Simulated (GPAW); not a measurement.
Computed O K edges (GPAW, LDA, excited-electron core hole (neutral cell), supercells with 5.5 to 6.6 Å between holes, Gaussian full width 0.9 eV up to 4 eV, rising linearly to 3.5 eV at 25 eV, without spin-orbit coupling) of these absorbers are given in random order:
A. IrO3 (Pm-3m): 2 Ir at 1.90 Å (linear, site symmetry 4/mmm)
B. IrO2 (P4_2/mnm): 1 Ir at 1.96 Å and 2 Ir at 2.00 Å (distorted trigonal planar, site symmetry m2m)

Energy from 524.2 eV of photon energy (total-energy differences, less 8.8 eV, the free-atom term for the hole's spin); mean of 1 over the first 20 eV. In the free atom LDA prices this hole about 4 eV below PBE, which is itself good to a few eV.

| E (eV) | spectrum 1 | spectrum 2 |
| --- | --- | --- |
| -2.0 | 0.00 | 0.00 |
| -1.4 | 0.00 | 0.00 |
| -0.8 | 0.05 | 0.00 |
| -0.2 | 0.61 | 0.00 |
| 0.4 | 1.05 | 0.00 |
| 1.0 | 0.87 | 0.04 |
| 1.6 | 0.91 | 0.23 |
| 2.2 | 0.88 | 0.54 |
| 2.8 | 0.88 | 1.34 |
| 3.4 | 0.81 | 1.99 |
| 4.0 | 0.75 | 2.70 |
| 4.6 | 0.91 | 2.49 |
| 5.2 | 1.04 | 1.31 |
| 5.8 | 1.07 | 0.52 |
| 6.4 | 0.89 | 0.27 |
| 7.0 | 0.57 | 0.22 |
| 7.6 | 0.58 | 0.32 |
| 8.2 | 0.76 | 0.56 |
| 8.8 | 0.68 | 0.96 |
| 9.4 | 0.60 | 1.48 |
| 10.0 | 0.87 | 1.81 |
| 10.6 | 1.25 | 1.76 |
| 11.2 | 1.45 | 1.57 |
| 11.8 | 1.63 | 1.41 |
| 12.4 | 1.94 | 1.26 |
| 13.0 | 2.16 | 1.17 |
| 13.6 | 2.04 | 1.19 |
| 14.2 | 1.68 | 1.19 |
| 14.8 | 1.36 | 1.10 |
| 15.4 | 1.15 | 0.94 |
| 16.0 | 0.97 | 0.77 |
| 16.6 | 0.76 | 0.63 |
| 17.2 | 0.57 | 0.53 |
| 17.8 | 0.46 | 0.48 |
| 18.4 | 0.44 | 0.45 |
| 19.0 | 0.49 | 0.42 |
| 19.6 | 0.58 | 0.41 |
| 20.2 | 0.66 | 0.42 |
| 20.8 | 0.74 | 0.46 |
| 21.4 | 0.80 | 0.53 |
| 22.0 | 0.86 | 0.60 |
| 22.6 | 0.93 | 0.65 |
| 23.2 | 1.00 | 0.68 |
| 23.8 | 1.03 | 0.68 |
| 24.4 | 1.01 | 0.66 |
| 25.0 | 0.92 | 0.65 |
| 25.6 | 0.78 | 0.65 |
| 26.2 | 0.63 | 0.67 |
| 26.8 | 0.49 | 0.70 |
| 27.4 | 0.38 | 0.71 |
| 28.0 | 0.32 | 0.72 |
| 28.6 | 0.29 | 0.71 |
| 29.2 | 0.28 | 0.70 |
| 29.8 | 0.31 | 0.70 |
| 30.4 | 0.35 | 0.72 |
| 31.0 | 0.42 | 0.75 |
| 31.6 | 0.51 | 0.79 |

Which spectrum belongs to which crystal?

Spectrum 1 is A (rising edge 524.0 eV, maxima 0.3 eV (1.05), 5.6 eV (1.08) and 13.1 eV (2.16) above its zero). Spectrum 2 is B (rising edge 526.6 eV, maxima 2.7 eV (2.84) and 8.6 eV (1.84) above its zero). After the best relative shift (up to 4 eV allowed) the shapes differ by 55 % r.m.s. (of the curve's own r.m.s. level). Between 0 and 20 eV on the axis shown, they part most near 4.2 eV, where IrO2 (P4_2/mnm) is higher by 2.1. The rising edges span 2.6 eV, lowest for IrO3 (Pm-3m). The higher edge belongs to the site with more neighbours (3 against 2).

 Lifetime broadening is put in by hand, and intensities beyond about 20 eV depend on it. Meshes are coarse enough for small ripples in IrO3 (Pm-3m) and IrO2 (P4_2/mnm). An odd electron count makes a spin-paired run metallic (right for a metal, not for a magnetic or distorted insulator) in IrO3 (Pm-3m). No gap over 0.35 eV is found on the unit cell's mesh (right for a metal, a fault of the functional for a small-gap or correlated insulator) in IrO3 (Pm-3m) and IrO2 (P4_2/mnm). Some cells keep the holes under 6.5 Å apart, so shapes are probably not fully converged. The structures are entries of the Crystallography Open Database and the Materials Project (computed), used as given.

Wall times in the study that this comes from, which may hold more runs than are used here (GPAW, LDA, cutoff 500 eV), on shared hosts:

| run | formula | atoms | k-mesh | spectrum's k-mesh | empty bands | core hole | hardware | wall time |
| --- | --- | --- | --- | --- | --- | --- | --- | --- |
| SCF | IrO2 | 6 | 6×6×8 | – | – | – | 4 MPI ranks of Intel Xeon 6975P-C (Granite Rapids) | 12 s |
| SCF | IrO2 | 12 | 5×5×5 | – | – | – | 4 MPI ranks of Intel Xeon 6975P-C (Granite Rapids) | 37 s |
| core-level spectrum | IrO2 | 12 | 5×5×5 | 6×6×6 | 99 | XCH | 4 MPI ranks of Intel Xeon 6975P-C (Granite Rapids) | 2.2 min |
| SCF | IrO3 | 4 | 7×7×7 | – | – | – | 4 MPI ranks of Intel Xeon Platinum 8559C (Emerald Rapids) | 7.8 s |
| SCF | IrO3 | 16 | 4×4×4 | – | – | – | 4 MPI ranks of Intel Xeon Platinum 8559C (Emerald Rapids) | 58 s |
| core-level spectrum | IrO3 | 16 | 4×4×4 | 5×5×5 | 152 | XCH | 4 MPI ranks of Intel Xeon Platinum 8559C (Emerald Rapids) | 5.8 min |

[Hosts, paths, dates, database ids (printed as entryN), source tags and the programs' standing remarks are cut or masked in the printed files.]
